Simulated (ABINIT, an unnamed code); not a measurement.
# Quasiparticle gap of SiC (Moissanite) in ABINIT, part 2 of 3

How does a plane-wave GW calculation on SiC (Moissanite) run from the first input to the gap?

ABINIT 10.8.3.22 (patched build); LDA and many-body steps on it, plane waves. Known limits of the many-body steps: not at the basis limit; coarse k mesh.

So far. Step 2 (Ground state): The gap is indirect, with the least direct gap 1.77 eV higher.

## (3) Bands along the symmetry lines

Level of this step: DFT, LDA, plane waves, norm-conserving pseudopotentials (ABINIT).

The cheap functional maps the bands first; the places of the edges decide which points the dearer methods must see.

Input file run.abi:

```
acell 3*1.0 Angstrom
rprim 
  3.075999999976 0.000000000005 0.000000000000
  -1.537999999993 2.663894142018 0.000000000000
  0.000000000000 0.000000000000 5.048000000000
ntypat 2
znucl 14 6
natom 4
typat 1 1 2 2
xred 
  0.333333333333 0.666666666667 0.000000000000
  0.666666666667 0.333333333333 0.500000000000
  0.333333333333 0.666666666667 0.385000000000
  0.666666666667 0.333333333333 0.885000000000
pp_dirpath "pseudos"
pseudos "Si.upf, C.upf"
ecut 37
iscf -2
irdden 1
kptopt 0
nkpt 75
kpt 
  0.00000000 0.00000000 0.00000000
  0.06250000 0.00000000 0.00000000
  0.12500000 0.00000000 0.00000000
  0.18750000 0.00000000 0.00000000
  0.25000000 0.00000000 0.00000000
  0.31250000 0.00000000 0.00000000
  0.37500000 0.00000000 0.00000000
  0.43750000 0.00000000 0.00000000
  0.50000000 0.00000000 0.00000000
  0.47916667 0.04166667 0.00000000
  0.45833333 0.08333333 0.00000000
  0.43750000 0.12500000 0.00000000
  0.41666666 0.16666666 0.00000000
  0.39583333 0.20833333 0.00000000
  0.37500000 0.25000000 0.00000000
  0.35416666 0.29166666 0.00000000
  0.33333333 0.33333333 0.00000000
  0.29166666 0.29166666 0.00000000
  0.25000000 0.25000000 0.00000000
  0.20833333 0.20833333 0.00000000
  0.16666666 0.16666666 0.00000000
  0.12500000 0.12500000 0.00000000
  0.08333333 0.08333333 0.00000000
  0.04166667 0.04166667 0.00000000
  0.00000000 0.00000000 0.00000000
  0.00000000 0.00000000 0.06250000
  0.00000000 0.00000000 0.12500000
  0.00000000 0.00000000 0.18750000
  0.00000000 0.00000000 0.25000000
  0.00000000 0.00000000 0.31250000
  0.00000000 0.00000000 0.37500000
  0.00000000 0.00000000 0.43750000
  0.00000000 0.00000000 0.50000000
  0.06250000 0.00000000 0.50000000
  0.12500000 0.00000000 0.50000000
  0.18750000 0.00000000 0.50000000
  0.25000000 0.00000000 0.50000000
  0.31250000 0.00000000 0.50000000
  0.37500000 0.00000000 0.50000000
  0.43750000 0.00000000 0.50000000
  0.50000000 0.00000000 0.50000000
  0.47916667 0.04166667 0.50000000
  0.45833333 0.08333333 0.50000000
  0.43750000 0.12500000 0.50000000
  0.41666666 0.16666666 0.50000000
  0.39583333 0.20833333 0.50000000
  0.37500000 0.25000000 0.50000000
  0.35416666 0.29166666 0.50000000
  0.33333333 0.33333333 0.50000000
  0.29166666 0.29166666 0.50000000
  0.25000000 0.25000000 0.50000000
  0.20833333 0.20833333 0.50000000
  0.16666666 0.16666666 0.50000000
  0.12500000 0.12500000 0.50000000
  0.08333333 0.08333333 0.50000000
  0.04166667 0.04166667 0.50000000
  0.00000000 0.00000000 0.50000000
  0.50000000 0.00000000 0.50000000
  0.50000000 0.00000000 0.43750000
  0.50000000 0.00000000 0.37500000
  0.50000000 0.00000000 0.31250000
  0.50000000 0.00000000 0.25000000
  0.50000000 0.00000000 0.18750000
  0.50000000 0.00000000 0.12500000
  0.50000000 0.00000000 0.06250000
  0.50000000 -0.00000000 0.00000000
  0.33333333 0.33333333 0.50000000
  0.33333333 0.33333333 0.43750000
  0.33333333 0.33333333 0.37500000
  0.33333333 0.33333333 0.31250000
  0.33333333 0.33333333 0.25000000
  0.33333333 0.33333333 0.18750000
  0.33333333 0.33333333 0.12500000
  0.33333333 0.33333333 0.06250000
  0.33333333 0.33333333 0.00000000
istwfk *1
nband 15
nbdbuf 2
tolwfr 1e-08
nstep 40
prtwf 0
prtvol 0
indata_prefix "in"
outdata_prefix "out"
tmpdata_prefix "tmp"
```

Command:

```
abinit run.abi > log
```

Numbers of over 12 decimals in the logs are rounded to 6 here.

Log:

```text
.Version 10.8.3.22 of ABINIT. v10.8.2 released Aug 2026.

 Symmetries : space group P6_3 m c (#186); Bravais hP (primitive hexag.)
[... echo of the input left out ...]
== DATASET  1 ==================================================================
-   mpi_nproc: 1, omp_nthreads: -1 (-1 if OMP is not activated)

--- !DatasetInfo
iteration_state: {dtset: 1, }
dimensions: {natom: 4, nkpt: 75, mband: 15, nsppol: 1, nspinor: 1, nspden: 1, mpw: 3033, }
cutoff_energies: {ecut:  37.0, pawecutdg:  -1.0, }
electrons: {nelect:   1.60000000E+01, charge:   0.00000000E+00, occopt:   1.00000000E+00, tsmear:   1.00000000E-02, }

 Real(R)+Recip(G) space primitive vectors, cartesian coordinates (Bohr,Bohr^-1):
 R(1)=  5.8127976  0.0000000  0.0000000  G(1)=  0.1720342  0.0993240  0.0000000
 R(2)= -2.9063988  5.0340304  0.0000000  G(2)=  0.0000000  0.1986480  0.0000000
 R(3)=  0.0000000  0.0000000  9.5393375  G(3)=  0.0000000  0.0000000  0.1048291
 Unit cell volume ucvol=  2.7913818E+02 bohr^3
 Angles (23,13,12)=  9.00000000E+01  9.00000000E+01  1.20000000E+02 degrees

 getcut: wavevector=  0.0000  0.0000  0.0000  ngfft=  32  32  54
         ecut(hartree)=     37.000   => boxcut(ratio)=   2.01048

--- Pseudopotential description ------------------------------------------------
- Si Generated using ONCVPSP code by D. R. Hamann
- 14.00000   4.00000  180309                  znucl, zion, pspdat
12 -1012 2 -1 1510                            pspcod,pspxc,lmax,lloc,mmax
     nproj     2     2     2
  pspatm : epsatm=    6.67003958
         --- l  ekb(1:nproj) -->
             0    5.565958    0.856966
             1    2.726111    0.629828
             2   -2.124804   -0.444604
 pspatm: atomic psp has been read  and splines computed

- C Generated using ONCVPSP code by D. R. Hamann
-  6.00000   4.00000  180309                  znucl, zion, pspdat
12 -1012 1 -1 1234                            pspcod,pspxc,lmax,lloc,mmax
     nproj     2     2     0
  pspatm : epsatm=    4.35103003
         --- l  ekb(1:nproj) -->
[...]
pspatm: atomic psp has been read  and splines computed

--------------------------------------------------------------------------------

================================================================================
 prteigrs : about to open file out_EIG
 Non-SCF case, kpt    1 (  0.00000  0.00000  0.00000), residuals and eigenvalues=
  2.58E-09  2.79E-09  8.47E-09  1.66E-09  9.88E-09  1.27E-09  9.38E-09  4.70E-09
  6.71E-09  6.55E-09  7.28E-09  9.61E-09  4.33E-09  8.08E-09  1.18E-07
 -3.0269E-01 -1.7224E-01 -4.8163E-02  2.1498E-01  2.1498E-01  2.6212E-01
  2.6212E-01  2.7216E-01  4.4056E-01  4.9390E-01  5.0767E-01  5.0767E-01
[...]
Non-SCF case, kpt    2 (  0.06250  0.00000  0.00000), residuals and eigenvalues=
  2.77E-09  3.29E-09  5.00E-09  6.75E-09  6.42E-09  4.70E-09  8.43E-09  2.51E-09
[...]
Non-SCF case, kpt   74 (  0.33333  0.33333  0.06250), residuals and eigenvalues=
[...]
Non-SCF case, kpt   75 (  0.33333  0.33333  0.00000), residuals and eigenvalues=
[...]
-1.3474E-01 -1.3474E-01  1.5955E-02  3.3790E-02  3.3790E-02  1.2031E-01
  1.2329E-01  1.2329E-01  3.5382E-01  5.6105E-01  5.8651E-01  5.8651E-01
[...]
--- !ResultsGS
iteration_state: {dtset: 1, }
comment   : Summary of ground state results
lattice_vectors:
- [  5.8127976,   0.0000000,   0.0000000, ]
- [ -2.9063988,   5.0340304,   0.0000000, ]
- [  0.0000000,   0.0000000,   9.5393375, ]
lattice_lengths: [   5.81280,    5.81280,    9.53934, ]
lattice_angles: [ 90.000,  90.000, 120.000, ] # degrees, (23, 13, 12)
lattice_volume:   2.7913818E+02
convergence: {deltae:  0.000E+00, res2:  0.000E+00, residm:  9.994E-09, diffor:  0.000E+00, }
etotal    :  -2.06308825E+01
entropy   :   0.00000000E+00
fermie    :   2.72164904E-01
cartesian_stress_tensor: null
pressure_GPa: null
xred      :
- [  3.3333E-01,   6.6667E-01,   0.0000E+00, Si]
- [  6.6667E-01,   3.3333E-01,   5.0000E-01, Si]
- [  3.3333E-01,   6.6667E-01,   3.8500E-01,  C]
- [  6.6667E-01,   3.3333E-01,   8.8500E-01,  C]
cartesian_forces: null
force_length_stats: {min: null, max: null, mean: null, }

 Integrated electronic density in atomic spheres:
 ------------------------------------------------
 Atom  Sphere_radius  Integrated_density
[...]
================================================================================

 ----iterations are completed or convergence reached----

 Mean square residual over all n,k,spin=   53.196E-10; max=  99.936E-10
 reduced coordinates (array xred) for    4 atoms
[...]
0.333333333333      0.666666666667      0.385000000000
       0.666666666667      0.333333333333      0.885000000000

 cartesian coordinates (angstrom) at end:
    1     -3.33e-12     1.775929     0.000000
    2      1.538000     0.887965     2.524000
    3     -3.33e-12     1.775929     1.943480
    4      1.538000     0.887965     4.467480
 length scales=  1.889726125908  1.889726125908  1.889726125908 bohr
              =  1.000000000000  1.000000000000  1.000000000000 angstroms
 prteigrs : about to open file out_EIG
 Eigenvalues (hartree) for nkpt=  75  k points:
 kpt#   1, nband= 15, wtk=  1.00000, kpt=  0.0000  0.0000  0.0000 (reduced coord)
[...]
kpt#   2, nband= 15, wtk=  1.00000, kpt=  0.0625  0.0000  0.0000 (reduced coord)
[...]
kpt#   3, nband= 15, wtk=  1.00000, kpt=  0.1250  0.0000  0.0000 (reduced coord)
[...]
kpt#  74, nband= 15, wtk=  1.00000, kpt=  0.3333  0.3333  0.0625 (reduced coord)
  -0.13437   -0.13437    0.01661    0.03066    0.03066    0.11850    0.12730    0.12730
   0.35690    0.56058    0.57423    0.57423    0.61965    0.61965    0.69424
 kpt#  75, nband= 15, wtk=  1.00000, kpt=  0.3333  0.3333  0.0000 (reduced coord)
  -0.13474   -0.13474    0.01596    0.03379    0.03379    0.12031    0.12329    0.12329
   0.35382    0.56105    0.58651    0.58651    0.61282    0.61282    0.69027

== END DATASET(S) ==============================================================
================================================================================

 -outvars: echo values of variables after computation  --------
            nband          15
             nkpt          75
          spgroup         186
 [... the other variables as echoed above ...]

 Calculation completed.
```

This step gave:

```yaml
gap: 2.222 eV
k_of_the_valence_top: 0, 0, 0
k_of_the_conduction_bottom: 0.3333, 0.3333, 0
least_direct_gap: 3.994 eV
```

The gap is 2.222 eV, as in the run before at this level.

Electronic bands along the path, in eV, zero at the top of the highest filled band; v1 is the highest filled band, c1 the lowest empty one:

```tsv
point	v4	v3	v2	v1	c1	c2	c3	c4
Γ	-1.56	-0.27	-0.27	0.00	4.58	6.03	6.41	6.41
halfway	-3.19	-2.75	-0.93	-0.90	3.80	5.65	6.94	7.61
M	-5.45	-3.55	-3.29	-1.49	2.50	4.13	6.68	7.14
halfway	-5.50	-4.80	-3.36	-2.83	3.17	4.87	7.43	8.21
K	-6.49	-4.13	-4.05	-4.05	2.22	7.86	8.55	8.55
halfway	-4.34	-3.06	-1.74	-1.18	5.01	5.55	6.72	6.87
Γ	-1.56	-0.27	-0.27	0.00	4.58	6.03	6.41	6.41
halfway	-1.39	-1.39	-0.49	-0.49	4.86	6.53	6.53	6.77
A	-0.96	-0.96	-0.96	-0.96	5.65	5.65	7.08	7.08
halfway	-3.08	-3.08	-1.96	-1.96	4.28	4.28	7.04	7.04
L	-2.69	-2.69	-2.34	-2.34	3.11	3.11	4.90	4.90
halfway	-4.47	-4.47	-1.95	-1.95	4.07	4.07	6.02	6.02
H	-5.89	-5.89	-1.76	-1.76	4.77	4.77	5.87	5.87
halfway	-3.20	-3.20	-2.66	-2.66	4.95	4.95	7.25	7.25
A	-0.96	-0.96	-0.96	-0.96	5.65	5.65	7.08	7.08
jump to L	-2.69	-2.69	-2.34	-2.34	3.11	3.11	4.90	4.90
halfway	-4.17	-3.32	-2.35	-1.90	2.84	3.13	6.32	6.75
M	-5.45	-3.55	-3.29	-1.49	2.50	4.13	6.68	7.14
jump to H	-5.89	-5.89	-1.76	-1.76	4.77	4.77	5.87	5.87
halfway	-6.69	-4.78	-2.85	-2.85	3.41	6.28	6.28	7.56
K	-6.49	-4.13	-4.05	-4.05	2.22	7.86	8.55	8.55
```

## (4) Empty states on the mesh, 3×3×2 mesh, 49 bands

The sums over transitions need many empty states on a uniform mesh; this step solves for them.

Input file run.abi:

```
acell 3*1.0 Angstrom
rprim 
  3.075999999976 0.000000000005 0.000000000000
  -1.537999999993 2.663894142018 0.000000000000
  0.000000000000 0.000000000000 5.048000000000
ntypat 2
znucl 14 6
natom 4
typat 1 1 2 2
xred 
  0.333333333333 0.666666666667 0.000000000000
  0.666666666667 0.333333333333 0.500000000000
  0.333333333333 0.666666666667 0.385000000000
  0.666666666667 0.333333333333 0.885000000000
pp_dirpath "pseudos"
pseudos "Si.upf, C.upf"
ecut 37
ngkpt 3 3 2
nshiftk 1
shiftk 0 0 0
kptopt 1
chksymbreak 0
iscf -2
irdden 1
istwfk *1
nband 49
nbdbuf 4
tolwfr 1e-09
nstep 60
prtvol 0
indata_prefix "in"
outdata_prefix "out"
tmpdata_prefix "tmp"
```

Command:

```
abinit run.abi > log
```

Log:

```text
.Version 10.8.3.22 of ABINIT. v10.8.2 released Aug 2026.

 Symmetries : space group P6_3 m c (#186); Bravais hP (primitive hexag.)
[... echo of the input left out ...]
== DATASET  1 ==================================================================
-   mpi_nproc: 1, omp_nthreads: -1 (-1 if OMP is not activated)

--- !DatasetInfo
iteration_state: {dtset: 1, }
dimensions: {natom: 4, nkpt: 6, mband: 49, nsppol: 1, nspinor: 1, nspden: 1, mpw: 3018, }
cutoff_energies: {ecut:  37.0, pawecutdg:  -1.0, }
electrons: {nelect:   1.60000000E+01, charge:   0.00000000E+00, occopt:   1.00000000E+00, tsmear:   1.00000000E-02, }

 Real(R)+Recip(G) space primitive vectors, cartesian coordinates (Bohr,Bohr^-1):
 R(1)=  5.8127976  0.0000000  0.0000000  G(1)=  0.1720342  0.0993240  0.0000000
 R(2)= -2.9063988  5.0340304  0.0000000  G(2)=  0.0000000  0.1986480  0.0000000
 R(3)=  0.0000000  0.0000000  9.5393375  G(3)=  0.0000000  0.0000000  0.1048291
 Unit cell volume ucvol=  2.7913818E+02 bohr^3
 Angles (23,13,12)=  9.00000000E+01  9.00000000E+01  1.20000000E+02 degrees

 getcut: wavevector=  0.0000  0.0000  0.0000  ngfft=  32  32  54
         ecut(hartree)=     37.000   => boxcut(ratio)=   2.01048

--- Pseudopotential description ------------------------------------------------
- Si Generated using ONCVPSP code by D. R. Hamann
- 14.00000   4.00000  180309                  znucl, zion, pspdat
12 -1012 2 -1 1510                            pspcod,pspxc,lmax,lloc,mmax
     nproj     2     2     2
  pspatm : epsatm=    6.67003958
         --- l  ekb(1:nproj) -->
             0    5.565958    0.856966
             1    2.726111    0.629828
             2   -2.124804   -0.444604
 pspatm: atomic psp has been read  and splines computed

- C Generated using ONCVPSP code by D. R. Hamann
-  6.00000   4.00000  180309                  znucl, zion, pspdat
12 -1012 1 -1 1234                            pspcod,pspxc,lmax,lloc,mmax
     nproj     2     2     0
  pspatm : epsatm=    4.35103003
         --- l  ekb(1:nproj) -->
[...]
pspatm: atomic psp has been read  and splines computed

--------------------------------------------------------------------------------

================================================================================
 prteigrs : about to open file out_EIG
 Non-SCF case, kpt    1 (  0.00000  0.00000  0.00000), residuals and eigenvalues=
  2.33E-10  1.62E-10  1.56E-10  6.07E-11  7.42E-10  3.58E-10  9.45E-10  3.17E-10
  3.02E-10  8.78E-11  5.01E-11  2.08E-10  1.44E-10  2.41E-10  4.53E-10  2.94E-10
  7.01E-11  4.21E-10  2.59E-10  2.46E-10  5.47E-10  2.64E-10  6.34E-10  9.08E-11
[...]
2.16E-04
 -3.0269E-01 -1.7224E-01 -4.8163E-02  2.1498E-01  2.1498E-01  2.6212E-01
  2.6212E-01  2.7216E-01  4.4056E-01  4.9390E-01  5.0767E-01  5.0767E-01
  5.4654E-01  5.8860E-01  5.8860E-01  6.8274E-01  6.8959E-01  6.8959E-01
[...]
1.5637E+00  1.5655E+00  1.6271E+00  1.6379E+00  1.6379E+00  1.6612E+00
  1.8166E+00  1.8166E+00  1.8918E+00  1.8918E+00  2.0228E+00  2.0700E+00
  2.0706E+00
 prteigrs : prtvol=0 or 1, do not print more k-points.

--- !ResultsGS
iteration_state: {dtset: 1, }
comment   : Summary of ground state results
lattice_vectors:
- [  5.8127976,   0.0000000,   0.0000000, ]
- [ -2.9063988,   5.0340304,   0.0000000, ]
- [  0.0000000,   0.0000000,   9.5393375, ]
lattice_lengths: [   5.81280,    5.81280,    9.53934, ]
lattice_angles: [ 90.000,  90.000, 120.000, ] # degrees, (23, 13, 12)
lattice_volume:   2.7913818E+02
convergence: {deltae:  0.000E+00, res2:  0.000E+00, residm:  9.997E-10, diffor:  0.000E+00, }
etotal    :  -2.06308825E+01
entropy   :   0.00000000E+00
fermie    :   2.72164904E-01
cartesian_stress_tensor: null
pressure_GPa: null
xred      :
- [  3.3333E-01,   6.6667E-01,   0.0000E+00, Si]
- [  6.6667E-01,   3.3333E-01,   5.0000E-01, Si]
- [  3.3333E-01,   6.6667E-01,   3.8500E-01,  C]
- [  6.6667E-01,   3.3333E-01,   8.8500E-01,  C]
cartesian_forces: null
force_length_stats: {min: null, max: null, mean: null, }

 Integrated electronic density in atomic spheres:
 ------------------------------------------------
 Atom  Sphere_radius  Integrated_density
[...]
================================================================================

 ----iterations are completed or convergence reached----

 Mean square residual over all n,k,spin=   40.182E-11; max=  99.970E-11
 reduced coordinates (array xred) for    4 atoms
[...]
0.333333333333      0.666666666667      0.385000000000
       0.666666666667      0.333333333333      0.885000000000

 cartesian coordinates (angstrom) at end:
    1     -3.33e-12     1.775929     0.000000
    2      1.538000     0.887965     2.524000
    3     -3.33e-12     1.775929     1.943480
    4      1.538000     0.887965     4.467480
 length scales=  1.889726125908  1.889726125908  1.889726125908 bohr
              =  1.000000000000  1.000000000000  1.000000000000 angstroms
 prteigrs : about to open file out_EIG
 Eigenvalues (hartree) for nkpt=   6  k points:
 kpt#   1, nband= 49, wtk=  0.05556, kpt=  0.0000  0.0000  0.0000 (reduced coord)
[...]
1.41065    1.41065    1.47104    1.56373    1.56373    1.56549    1.62707    1.63792
   1.63792    1.66116    1.81660    1.81660    1.89183    1.89183    2.02275    2.07005
   2.07059
 prteigrs : prtvol=0 or 1, do not print more k-points.

== END DATASET(S) ==============================================================
================================================================================

 -outvars: echo values of variables after computation  --------
            nband          49
             nkpt           6
          spgroup         186
 [... the other variables as echoed above ...]

 Calculation completed.
```

This step gave:

```
gap                                                           : 2.222 eV
k of the valence top                                          : 0, 0, 0
k of the conduction bottom                                    : 0.3333, 0.3333, 0
least direct gap                                              : 4.311 eV
k points computed                                             : 6
lowest point of the top converged band, above the valence top : 40.57 eV
```

On this mesh the gap is 2.222 eV.

## (5) Screening, 3×3×2 mesh, 45 bands, screening to 119.7 eV

The RPA dielectric matrix is built and inverted for each q.

This step: RPA screening on LDA, plane waves, norm-conserving pseudopotentials.

Changes to run.abi since step 4:

```diff
@@ -22,10 +22,11 @@
 chksymbreak 0
-iscf -2
-irdden 1
 istwfk *1
-nband 49
-nbdbuf 4
-tolwfr 1e-09
-nstep 60
-prtvol 0
+occopt 1
+irdwfk 1
+optdriver 3
+nband 45
+ecuteps 4.4
+inclvkb 2
+awtr 1
+symchi 1
 indata_prefix "in"
```

Command:

```
abinit run.abi > log
```

Log:

```text
.Version 10.8.3.22 of ABINIT. v10.8.2 released Aug 2026.

 Symmetries : space group P6_3 m c (#186); Bravais hP (primitive hexag.)
[... echo of the input left out ...]
== DATASET  1 ==================================================================
-   mpi_nproc: 1, omp_nthreads: -1 (-1 if OMP is not activated)

--- !DatasetInfo
iteration_state: {dtset: 1, }
dimensions: {natom: 4, nkpt: 6, mband: 45, nsppol: 1, nspinor: 1, nspden: 1, mpw: 3018, }
cutoff_energies: {ecut:  37.0, pawecutdg:  -1.0, }
electrons: {nelect:   1.60000000E+01, charge:   0.00000000E+00, occopt:   1.00000000E+00, tsmear:   1.00000000E-02, }

 SCREENING: Calculation of the susceptibility and dielectric matrices

 Based on a program developped by R.W. Godby, V. Olevano, G. Onida, and L. Reining.
 Incorporated in ABINIT by V. Olevano, G.-M. Rignanese, and M. Torrent.
.Using double precision arithmetic ; gwpc =  8

[... cell and pseudopotentials left out ...]
--------------------------------------------------------------------------------

 ==== K-mesh for the wavefunctions ====
 Number of points in the irreducible wedge :     6
[... list of points left out ...]
 Together with 12 symmetry operations and time-reversal symmetry
 yields    18 points in the full Brillouin Zone.

 ==== Q-mesh for the screening function ====
 Number of points in the irreducible wedge :     6
[... list of points left out ...]
 Together with 12 symmetry operations and time-reversal symmetry
 yields    18 points in the full Brillouin Zone.

 setmesh: FFT mesh size selected  =    20x   20x   36
          total number of points  =        14400

 vcoul_init : cutoff-mode = AUXILIARY_FUNCTION
 q-points for optical limit:   1
     1)      0.000010    0.000020    0.000030

- screening: taking advantage of time-reversal symmetry
- Maximum band index for partially occupied states nbvw = 8
- Remaining bands to be divided among processors   nbcw = 37
- Number of bands treated by each node ~37

 Number of electrons calculated from density =   16.0000; Expected =   16.0000
 average of density, n =  0.057319
 r_s =    1.6089
 omega_plasma =   23.0944 [eV]

 calculating chi0 at frequencies [eV] :
  1    0.000000E+00    0.000000E+00
  2    0.000000E+00    2.309436E+01

--------------------------------------------------------------------------------
  q-point number  1        q = ( 0.000000, 0.000000, 0.000000) [r.l.u.]
--------------------------------------------------------------------------------
[... chi0 elements left out ...]
 For q-point:  0.000010 0.000020 0.000030
  dielectric constant =   8.7982
  dielectric constant without local fields =   9.6298

  Average fulfillment of the sum rule on Im[epsilon] for q-point    1 :     60.30  [%]
[... wings left out ...]
  q-point number  2        q = ( 0.333333, 0.000000, 0.000000) [r.l.u.]
--------------------------------------------------------------------------------
[... chi0 elements left out ...]
  Average fulfillment of the sum rule on Im[epsilon] for q-point    2 :     70.24  [%]

 [... 4 further q-points ...]
```

This step gave:

| Quantity | Value |
| --- | --- |
| ε∞ with local fields, on this mesh, along the program's q direction | 8.798 |
| the same without local fields | 9.630 |
| plasma frequency | 23.09 eV |
| plane waves in the screening matrix | 135 |

Local fields lower ε∞ by 9 %. On a Γ-centred mesh this coarse the value itself is usually too large, while a short band sum pulls it down.

(Continued in part 3 of 3.)

[Paths, hosts, dates, memory and timing lines, banners, echoed tables and standing remarks are left out of the program output.]

[Logs are printed without paths, hosts, clocks, repeated set-up lines and the standing remarks that a program may print on its own settings, such as how far it seeks lower states.]

[Runs of the session that timed out or met a known fault of the program may be left out.]

[Hosts, paths, dates, database ids (printed as entryN), source tags and the programs' standing remarks are cut or masked in the printed files.]

[G0W0 gaps are taken among the corrected bands and points alone; a level outside them can change the order at an edge.]

[Where the unnamed code stands beside ABINIT at settings called matched, ABINIT's density can come from a denser mesh and the files from another edition; pairs whose starting gaps differed by over 0.03 eV were left out, so agreement reads better than it is.]
